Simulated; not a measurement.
# Angle-resolved view of monolayer PtTeSe, part 3 of 3

Wanted: the bands by layer, the work function or ionisation potential, and valence spectra of monolayer PtTeSe. Spin–orbit coupling is left out of the bands unless a step names it.

DFT, LDA, plane-wave PAW, default files, scalar-relativistic.

So far, work function, lower face (eV): step 3 (relaxing the atoms) 5.34.

### 4. Bands by layer (continued)

Broadened DOS, unweighted empty DOS against E, zero at the Fermi level; read off at these points:

```tsv
E (eV)	broadened DOS, unweighted empty DOS (states/eV/cell)
-0.93	0
-0.72	0
-0.53	3.8e-5
-0.23	0.00384
-0.03	0.0398
0.17	0.236
0.38	0.822
0.68	2.10
0.88	2.39
1.07	2.43
1.27	2.78
1.48	2.98
1.57	2.81
1.77	2.07
1.98	1.24
2.17	0.580
2.48	0.0971
2.67	0.0254
2.88	0.0631
3.08	0.244
3.38	0.783
3.58	1.04
3.77	1.14
3.98	1.33
4.28	1.63
4.47	1.98
4.67	2.28
4.88	2.26
5.17	2.38
5.38	2.67
5.58	2.81
```

Recipe: projected DOS times atomic cross section and asymmetry factor (unpolarised light, 54.7° from the beam), occupied states only, Fermi edge at 300 K, a Lorentzian width of 0.05 eV growing by 0.08 eV per eV of binding energy, and a resolution of 0.45 eV. Each atom is damped by exp[−depth/(λ cos θ)], θ = 45° from the normal, λ from the universal curve. Curves are cut 10 eV under the photon energy, above any shell that the free atom's threshold puts out of reach, or at the lower edge of the window: 16.2 eV at 40.8 eV, 16.2 eV at 1486.7 eV and 16.2 eV at 9251.7 eV. A star in tables and legends marks shells that hold the states left over by the projection (1.0 % of the filled ones), a stand-in for orbitals that the files don't project on. Matrix elements of the solid and inelastic losses aren't modelled, nor non-dipole terms, which matter above 3 keV.

How the area divides among the shells (%):

```tsv
shell	40.8 eV	1486.7 eV	9251.7 eV
Te 5s	0.5	5.9	13.3
Te 5p	3.2	9.6	11.4
Pt 6s	0.0	0.7	2.4
Pt 5d	94.4	67.6	54.9
Se 4s	0.3	6.5	12.2
Se 4p	1.5	9.5	5.6
```

Regions along c: top from 9.8 to 14.2 Å, middle from 8.1 to 9.5 Å, bottom from 3.5 to 7.8 Å. The top region's edge passes close to a layer, so the weights are only a guide.

States with weight above 0.08 nearest the zero at K of the zone, within the window kept, -6.8 to 4.0 eV (levels that the program groups as degenerate share a row):

```tsv
E (eV)	weight, total	weight, top	weight, middle	weight, bottom
-5.74	1.00	0.31	0.47	0.03
-5.43	1.00	0.02	0.45	0.33
-4.14	1.00	0.25	0.67	0.03
-4.14	1.00	0.03	0.70	0.22
-3.54	1.00	0.14	0.62	0.05
-2.72	1.00	0.26	0.16	0.42
-2.02	1.00	0.25	0.59	0.07
-1.84	1.00	0.06	0.60	0.23
0.58	1.00	0.37	0.37	0.15
1.30	1.00	0.15	0.41	0.34
```

States with weight above 0.08 nearest the zero at Γ of the zone, within the window kept, -6.8 to 4.0 eV (levels that the program groups as degenerate share a row):

```tsv
E (eV)	weight, total	weight, top	weight, middle	weight, bottom
-5.89	2.00	0.14	1.39	0.20
-5.57	1.00	0.24	0.48	0.21
-3.71	2.00	0.08	1.53	0.09
-2.05	1.00	0.30	0.34	0.14
-1.04	1.00	0.17	0.34	0.37
-0.67	2.00	0.51	0.36	0.78
2.21	2.00	0.70	0.71	0.40
3.31	1.00	0.44	0.16	0.26
```

States with weight above 0.08 nearest the zero at M of the zone, within the window kept, -6.8 to 4.0 eV (levels that the program groups as degenerate share a row):

```tsv
E (eV)	weight, total	weight, top	weight, middle	weight, bottom
-4.63	1.00	0.35	0.47	0.05
-4.38	1.00	0.10	0.33	0.44
-3.38	1.00	0.04	0.87	0.01
-3.27	1.00	0.04	0.77	0.05
-2.82	1.00	0.20	0.57	0.09
-2.75	1.00	0.21	0.31	0.29
-1.89	1.00	0.27	0.26	0.39
1.47	1.00	0.20	0.50	0.18
1.96	1.00	0.33	0.30	0.26
3.26	1.00	0.38	0.30	0.22
```

The largest force component on a free atom is 0.081 eV/Å. The relaxation held a dispersion term that this run leaves out, so the two needn't agree; the term doesn't enter the levels. At the Fermi level the DOS is 0.00 states/eV a cell, a small value.

### 5. Constant-energy maps

Analysers record intensity over the zone at fixed energy, so the same weights are taken on a square grid of wave vectors.

input.yaml reads:

```yaml
crystal:
  lattice:
    - [3.907667407, 3.0e-10, 0.0]
    - [-1.9538337037, 3.3841392439, 0.0]
    - [0.0, 0.0, 17.6590051653]
  atoms:
    - { symbol: Te, position: [0.0, 0.0, 0.5718820911] }
    - { symbol: Pt, position: [0.3333333333, 0.6666666667, 0.4967598216] }
    - { symbol: Se, position: [0.6666666667, 0.3333333333, 0.4279482463] }
kpoints:
  mp_grid: { grid: [12, 12, 1] }
scf:
  occupations: { method: fermi_dirac, width: 0.05 }
  n_extra_bands: 8
hamiltonian:
  xc: lda
  pseudopotentials: { kind: paw }
output:
  forces: true
  write_potential: true
  volumetric_format: []
  eigenstates:
    kpoints:
      - [0.2841648, -0.2620139, 0.0]
      - [0.3438177, -0.2918403, 0.0]
      - [0.4034707, -0.3216668, 0.0]
      - [0.4631236, -0.3514933, 0.0]
      - [-0.4772235, -0.3813197, 0.0]
      - [-0.4175705, -0.4111462, 0.0]
      # [... 162 more points ...]
      - [-0.0596529, 0.0298265, 0.0]
      - [0.0, 0.0, 0.0]
    e_range: [-3.0, 1.5]
    unfold:
      supercell_matrix: [[1, 0, 0], [0, 1, 0], [0, 0, 1]]
      layers:
        axis: 3
        edges: [0.198199, 0.442682, 0.460651, 0.539349, 0.557318, 0.801801]
efield:
  axis: 3
  dipole_correction: true
```

On the command line:

```sh
dft run input.yaml --threads 2 --pin off --max-ram 4096MiB --backend cpu --events-out ev --progress --plain --runs-dir out
```

Numbers of over 12 decimals in the logs are rounded to 6 here.

The program printed:

```text
[...]
Crystal: 3 atoms, lattice volume = 233.524 Å³
Basis set: ecut = 420 eV, 4643 PW (Γ)
Bands: 33, of which v1, the nominal top of the filled ones, is band 25 counted from 1 (24 counted from 0)
Symmetry: 6 space group operations
[...]
k-points: 19 of 144 (time reversal used)
[...]
SCF iter   1: F=—  HF=-24456.238933 eV  |F-HF|=—  |Δ(HF+E_count)|=         —  Δρ=3.22e-3  dr2=2.44e-2  ethr=1.77e-3  p=0.055 e·Å  D=4.28e-2 V/Å  ΔV_dip=-0.76 eV  dr2_dipole=2.07e-3  V_vac-E_F(+/−)=4.67/5.43 eV  ⟨swp⟩=8.8  Hψ=3186  notcnv=0  defer=11
[...]
SCF iter   8: F=-24456.232557 eV  HF=-24456.232557 eV  |F-HF|=3.74e-9  |Δ(HF+E_count)|=   2.83e-7  Δρ=2.37e-6  dr2=1.48e-8  ethr=2.00e-10  p=0.055 e·Å  D=4.28e-2 V/Å  ΔV_dip=-0.76 eV  dr2_dipole=1.95e-11  V_vac-E_F(+/−)=4.58/5.34 eV  ⟨swp⟩=19.0  Hψ=4964  notcnv=0
SCF 1 converged in 8 iterations: F = -24456.232557 eV  dr2 = 1.48e-8
[...]
SCF converged after 8 iterations
Free energy (F): -24456.232557 eV
[...]
Internal energy: -24456.232545 eV  (E = F + TS)
E sigma→0 (E₀):  -24456.232551 eV
Entropy (-TS):   -0.000012 eV (-0.004 meV/atom)
Fermi energy:    0.206269 eV
Dipole field:    D = 0.042843 V/Å  (p = 0.055290 e·Å, saw-weighted, corrected)
Work function:   Φ+ = 4.5830 eV   Φ− = 5.3396 eV
[...]
--- Forces (eV/Å), atoms counted from 1 ---
  atom   1  Te    -0.00000000     0.00000000     0.08130349
  atom   2  Pt    -0.00000000     0.00000000    -0.02127904
  atom   3  Se    -0.00000000     0.00000000    -0.06002361
  max |Σ_I F_I| component: 8.35e-7 eV/Å
--- Band table (eV; the first three rows and the last of 19) ---
  k-point 0: bands = [... 21 lower, -1.8472, -0.8339, -0.4636, -0.4636, 2.4125, 2.4125, 3.5120, 4.5706, ... 4 higher]
  k-point 1: bands = [... 21 lower, -2.0392, -0.7754, -0.5479, -0.5025, 1.8763, 2.2901, 3.7916, 4.9010, ... 4 higher]
  k-point 2: bands = [... 21 lower, -2.4928, -0.9170, -0.6812, -0.3913, 0.9855, 2.0893, 4.3150, 4.8794, ... 4 higher]
  k-point 18: bands = [... 21 lower, -3.3285, -2.5117, -1.8085, -1.6368, 0.7898, 1.5072, 4.9249, 6.5806, ... 4 higher]
```

Run time: 95 s. Hardware: 2 threads of AMD EPYC 7R43, shared host; peak memory 0.97 GiB; 3.2 min of CPU time.

A(k, E = +0.00 eV), top over kx and ky. Zero: Fermi level; centre [0, 0, 0]; axes [1, 0, 0], [0, 1, 0].

Values in eV⁻¹, 12 rows by 16 columns, each cell a mean:
```
0.080 0.047 0.039 0.047 0.063 0.063 0.038 0.020 0.020 0.038 0.063 0.063 0.047 0.039 0.047 0.080
0.103 0.074 0.065 0.068 0.072 0.058 0.030 0.015 0.015 0.030 0.058 0.072 0.068 0.065 0.074 0.103
0.068 0.037 0.029 0.036 0.056 0.066 0.046 0.027 0.027 0.046 0.066 0.056 0.036 0.029 0.037 0.068
0.042 0.020 0.015 0.018 0.036 0.071 0.087 0.084 0.084 0.087 0.071 0.036 0.018 0.015 0.020 0.042
0.053 0.031 0.021 0.025 0.044 0.098 0.103 0.094 0.094 0.103 0.098 0.044 0.025 0.021 0.031 0.053
0.070 0.062 0.055 0.059 0.084 0.110 0.079 0.071 0.071 0.079 0.110 0.084 0.059 0.055 0.062 0.070
0.070 0.062 0.055 0.059 0.084 0.110 0.079 0.071 0.071 0.079 0.110 0.084 0.059 0.055 0.062 0.070
0.053 0.031 0.021 0.025 0.044 0.098 0.103 0.094 0.094 0.103 0.098 0.044 0.025 0.021 0.031 0.053
0.042 0.020 0.015 0.018 0.036 0.071 0.087 0.084 0.084 0.087 0.071 0.036 0.018 0.015 0.020 0.042
0.068 0.037 0.029 0.036 0.056 0.066 0.046 0.027 0.027 0.046 0.066 0.056 0.036 0.029 0.037 0.068
0.103 0.074 0.065 0.068 0.072 0.058 0.030 0.015 0.015 0.030 0.058 0.072 0.068 0.065 0.074 0.103
0.080 0.047 0.039 0.047 0.063 0.063 0.038 0.020 0.020 0.038 0.063 0.063 0.047 0.039 0.047 0.080
```
Columns: kx (Å⁻¹) from -1.15 to 1.15; rows upwards: ky (Å⁻¹) from -1.15 to 1.15.

A(k, E = -0.50 eV), top over kx and ky. Zero: Fermi level; centre [0, 0, 0]; axes [1, 0, 0], [0, 1, 0].

Values in eV⁻¹, 12 rows by 16 columns, each cell a mean:
```
0.257 0.089 0.037 0.031 0.037 0.043 0.038 0.027 0.027 0.038 0.043 0.037 0.031 0.037 0.089 0.257
0.402 0.181 0.055 0.037 0.035 0.033 0.025 0.018 0.018 0.025 0.033 0.035 0.037 0.055 0.181 0.402
0.179 0.060 0.030 0.027 0.038 0.058 0.060 0.041 0.041 0.060 0.058 0.038 0.027 0.030 0.060 0.179
0.067 0.027 0.018 0.021 0.045 0.174 0.310 0.264 0.264 0.310 0.174 0.045 0.021 0.018 0.027 0.067
0.046 0.026 0.022 0.033 0.084 0.326 0.418 0.375 0.375 0.418 0.326 0.084 0.033 0.022 0.026 0.046
0.036 0.034 0.042 0.098 0.290 0.419 0.334 0.383 0.383 0.334 0.419 0.290 0.098 0.042 0.034 0.036
0.036 0.034 0.042 0.098 0.290 0.419 0.334 0.383 0.383 0.334 0.419 0.290 0.098 0.042 0.034 0.036
0.046 0.026 0.022 0.033 0.084 0.326 0.418 0.375 0.375 0.418 0.326 0.084 0.033 0.022 0.026 0.046
0.067 0.027 0.018 0.021 0.045 0.174 0.310 0.264 0.264 0.310 0.174 0.045 0.021 0.018 0.027 0.067
0.179 0.060 0.030 0.027 0.038 0.058 0.060 0.041 0.041 0.060 0.058 0.038 0.027 0.030 0.060 0.179
0.402 0.181 0.055 0.037 0.035 0.033 0.025 0.018 0.018 0.025 0.033 0.035 0.037 0.055 0.181 0.402
0.257 0.089 0.037 0.031 0.037 0.043 0.038 0.027 0.027 0.038 0.043 0.037 0.031 0.037 0.089 0.257
```
Columns: kx (Å⁻¹) from -1.15 to 1.15; rows upwards: ky (Å⁻¹) from -1.15 to 1.15.

In the map at +0.00 eV the intensity peaks 0.38 Å⁻¹ from the map's centre (the map runs past the first zone), and 67 % of the points pass 30 % of that peak; the grid step of 0.10 Å⁻¹ is coarse against sharp contours.

### 6. Other settings: crystal.symmetry = {"detect": false}

This step: DFT, LDA, plane-wave PAW, default files, scalar-relativistic; changed: crystal.symmetry = {"detect": false}.

Some settings are changed to see whether the read-outs move.

input.yaml, the sections that differ from step 5:

```yaml
crystal:
  lattice:
    - [3.907667407, 3.0e-10, 0.0]
    - [-1.9538337037, 3.3841392439, 0.0]
    - [0.0, 0.0, 17.6590051653]
  atoms:
    - { symbol: Te, position: [0.0, 0.0, 0.5718820911] }
    - { symbol: Pt, position: [0.3333333333, 0.6666666667, 0.4967598216] }
    - { symbol: Se, position: [0.6666666667, 0.3333333333, 0.4279482463] }
  symmetry: { detect: false }
output:
  forces: true
  write_potential: true
  volumetric_format: []
  dos:
    projected: true
    de: 0.05
    e_range: [-30, 12]
    method: { smearing: { sigma: 0.15, scheme: gaussian } }
# kpoints, scf, hamiltonian, efield: as in step 5
```

The program printed:

```text
[...]
Crystal: 3 atoms, lattice volume = 233.524 Å³
Basis set: ecut = 420 eV, 4643 PW (Γ)
Bands: 33, of which v1, the nominal top of the filled ones, is band 25 counted from 1 (24 counted from 0)
Symmetry: 1 space group operations
k-points: 74 of 144 (time reversal used)
[...]
SCF iter   1: F=—  HF=-24456.238851 eV  |F-HF|=—  |Δ(HF+E_count)|=         —  Δρ=3.22e-3  dr2=2.45e-2  ethr=1.77e-3  p=0.055 e·Å  D=4.28e-2 V/Å  ΔV_dip=-0.76 eV  dr2_dipole=2.10e-3  V_vac-E_F(+/−)=4.67/5.43 eV  ⟨swp⟩=9.0  Hψ=12581  notcnv=0  defer=47
[...]
SCF iter   8: F=-24456.232557 eV  HF=-24456.232557 eV  |F-HF|=3.55e-9  |Δ(HF+E_count)|=   2.84e-7  Δρ=2.42e-6  dr2=1.54e-8  ethr=2.00e-10  p=0.055 e·Å  D=4.28e-2 V/Å  ΔV_dip=-0.76 eV  dr2_dipole=4.46e-12  V_vac-E_F(+/−)=4.58/5.34 eV  ⟨swp⟩=19.1  Hψ=19140  notcnv=0
SCF 1 converged in 8 iterations: F = -24456.232557 eV  dr2 = 1.54e-8
[...]
SCF converged after 8 iterations
Free energy (F): -24456.232557 eV
[...]
Internal energy: -24456.232545 eV  (E = F + TS)
E sigma→0 (E₀):  -24456.232551 eV
Entropy (-TS):   -0.000012 eV (-0.004 meV/atom)
Fermi energy:    0.206264 eV
Dipole field:    D = 0.042840 V/Å  (p = 0.055286 e·Å, saw-weighted, corrected)
Work function:   Φ+ = 4.5830 eV   Φ− = 5.3395 eV
[...]
--- Forces (eV/Å), atoms counted from 1 ---
  atom   1  Te    -0.00000000     0.00000006     0.08130282
  atom   2  Pt    -0.00000001     0.00000012    -0.02127959
  atom   3  Se    -0.00000003     0.00000011    -0.06002293
  max |Σ_I F_I| component: 2.95e-7 eV/Å
--- Band table (eV; the first three rows and the last of 74) ---
  k-point 0: bands = [... 21 lower, -1.8472, -0.8339, -0.4636, -0.4636, 2.4125, 2.4125, 3.5120, 4.5706, ... 4 higher]
  k-point 1: bands = [... 21 lower, -2.0392, -0.7754, -0.5479, -0.5026, 1.8763, 2.2901, 3.7916, 4.9010, ... 4 higher]
  k-point 2: bands = [... 21 lower, -2.4928, -0.9170, -0.6812, -0.3913, 0.9855, 2.0893, 4.3150, 4.8794, ... 4 higher]
  k-point 73: bands = [... 21 lower, -3.0609, -2.6173, -2.5449, -1.6784, 1.6794, 2.1682, 3.4700, 5.1405, ... 4 higher]
```

It took 60 s on 2 threads; peak memory 0.77 GiB; 2 min of CPU time.

Numbers from this step:

- symmetry operations: 1

The DOS has structure finer than the step of the table below, so its rows give means over 1 eV, whole bins alone (the curve runs from -16.2 to 6.12 eV). Peaks (eV: height): total -11.9: 5.56, -5.5: 5.63, -4.3: 5.66, 1.4: 4.15; Pt 5d -5.5: 3.25, -4.2: 3.26, -3.3: 3.48, -2.2: 1.30; Se 4p -4.3: 1.20, -1.7: 1.25, -0.7: 1.30, 1.4: 1.32; Te 5p -5.5: 1.04, -2.2: 1.18, 0.7: 1.06, 1.4: 1.51; Te 5s -11.9: 4.14.

* holds the states left over by the projection beside any projected weight of its own. The DOS by E, zero at the Fermi level; means over each step; 7 of 9 lines; values in states/eV/cell:

```tsv
E (eV)	total	Pt 5d	Se 4p	Te 5p	Te 5s	Pt 6s	Se 4s
-15	0.00330	2.9e-5	4.7e-5	7.4e-5	5.2e-4	9.8e-4	0.00164
-14	0.807	0.0140	0.0142	0.0213	0.0952	0.161	0.499
-13	1.19	0.0701	0.0131	0.0204	0.0285	0.0533	1.000
-12	1.98	0.176	0.0212	0.0199	1.48	0.0568	0.217
-11	0.0176	0.00191	2.0e-4	1.7e-4	0.0149	2.3e-4	1.3e-4
-10	0	0	0	0	0	0	0
-9	0	0	0	0	0	0	0
-8	0	0	0	0	0	0	0
-7	0.402	0.0863	0.0895	0.130	0.00618	0.0790	0.00607
-6	2.85	1.37	0.556	0.672	0.0345	0.164	0.0273
-5	3.07	1.51	0.643	0.655	0.0681	0.112	0.0516
-4	3.73	2.45	0.626	0.468	0.0517	0.0422	0.0468
-3	2.82	1.88	0.348	0.351	0.0524	0.121	0.0306
-2	2.71	0.881	0.863	0.845	0.0260	0.0190	0.0168
-1	2.25	0.372	1.03	0.789	0.00727	0.00154	0.00475
0	0.290	0.0442	0.130	0.102	0.00282	4.2e-4	0.00295
1	2.61	0.678	0.809	0.932	0.0446	0.00719	0.0367
2	1.26	0.312	0.381	0.516	0.0102	0.00125	0.00396
3	0.266	0.00774	0.0331	0.0333	0.00417	0.0923	0.00322
4	1.34	0.0211	0.135	0.138	0.0171	0.354	0.0132
5	2.46	0.0176	0.105	0.109	0.0207	0.299	0.0142
```

Maxima picked by a test of local sharpness, so broad peaks and shoulders can be missing; peaks within 0.45 eV of a curve's cut are left out. Valence peaks, by row:

```tsv
photon energy (eV)	binding energy (eV)	height (% of the maximum within 13 eV)	main shell	its share (%)
150	13.25	58.36	Se 4s	90.6
150	11.9	100	Te 5s	78.73
150	6.3	19.91	Pt 5d	31.94
150	5.45	75.65	Pt 5d	63.27
150	4.25	77.01	Pt 5d	64.58
150	3.25	58.6	Pt 5d	86.35
150	2.15	44.39	Pt 5d	43.08
150	1.7	38.2	Se 4p	36.87
150	1.25	32.73	Se 4p	38.96
150	0.8	28.77	Se 4p	51.57
1487	13.25	33.78	Se 4s	82.29
1487	11.9	55.53	Te 5s	66.17
1487	5.5	97.25	Pt 5d	81.73
1487	4.2	100	Pt 5d	83.37
1487	3.25	88.44	Pt 5d	94.18
1487	2.15	48.2	Pt 5d	65.32
1487	1.7	38.45	Pt 5d	57.37
1487	1.25	31.16	Pt 5d	50.81
5950	13.25	52.49	Se 4s	86.53
5950	11.9	91.85	Te 5s	74.27
5950	5.5	97.01	Pt 5d	80.95
5950	4.2	100	Pt 5d	82.37
5950	3.25	88.87	Pt 5d	92.59
5950	2.15	48.79	Pt 5d	63.75
5950	1.7	37.81	Pt 5d	57.63
5950	1.25	30.72	Pt 5d	50.92
```

Spectra as before, but with a recipe of its own (widths, and in some runs the light), which changes peak heights and what is resolved: Gaussian 0.15 eV, Lorentzian 0.05 eV plus 0 times the binding energy, linear light, analyser at 54.7°, emission 0° from the normal, Fermi edge at 77 K; some photon energies differ too.

Side by side:

```tsv
quantity	this run	base run	difference
work function, lower face (eV)	5.3396	5.3395	1.0e-4
```

The work function move by 0.00 eV at most against the base run, and the converged energy is the same to the last digits.

### 7. Results

```json
{
  "work function": "4.58 eV (other face 5.34 eV)"
}
```

What this shows: The Fermi level of monolayer PtTeSe lies 4.58 eV (other face 5.34 eV) below the vacuum. At 1486.7 eV the valence spectrum has its highest listed peaks within 13 eV at 2.1 eV (Pt 5d), 3.3 eV (Pt 5d), 4.2 eV (Pt 5d) and 5.5 eV (Pt 5d). The shell named is the one with most of the intensity, cross sections included, not always the one with most states there. The structure comes from a computed Materials Project entry, not from a measurement. The in-plane lattice is the parent's, not this functional's own, and band edges are sensitive to such strain. Where the gap is narrow, the read-outs count from the Fermi level, which lies inside the gap. Spin–orbit coupling is left out, which matters for the heavy atoms here.

[Logs are printed without paths, hosts, clocks, repeated set-up lines and the standing remarks that a program may print on its own settings, such as how far it seeks lower states.]

[Hosts, paths, dates, database ids (printed as entryN), source tags and the programs' standing remarks are cut or masked in the printed files.]

[Maps of the electrostatic potential energy from the program leave out the sawtooth potential of an applied field or a dipole correction, so their vacuum need not be flat; work functions include it.]
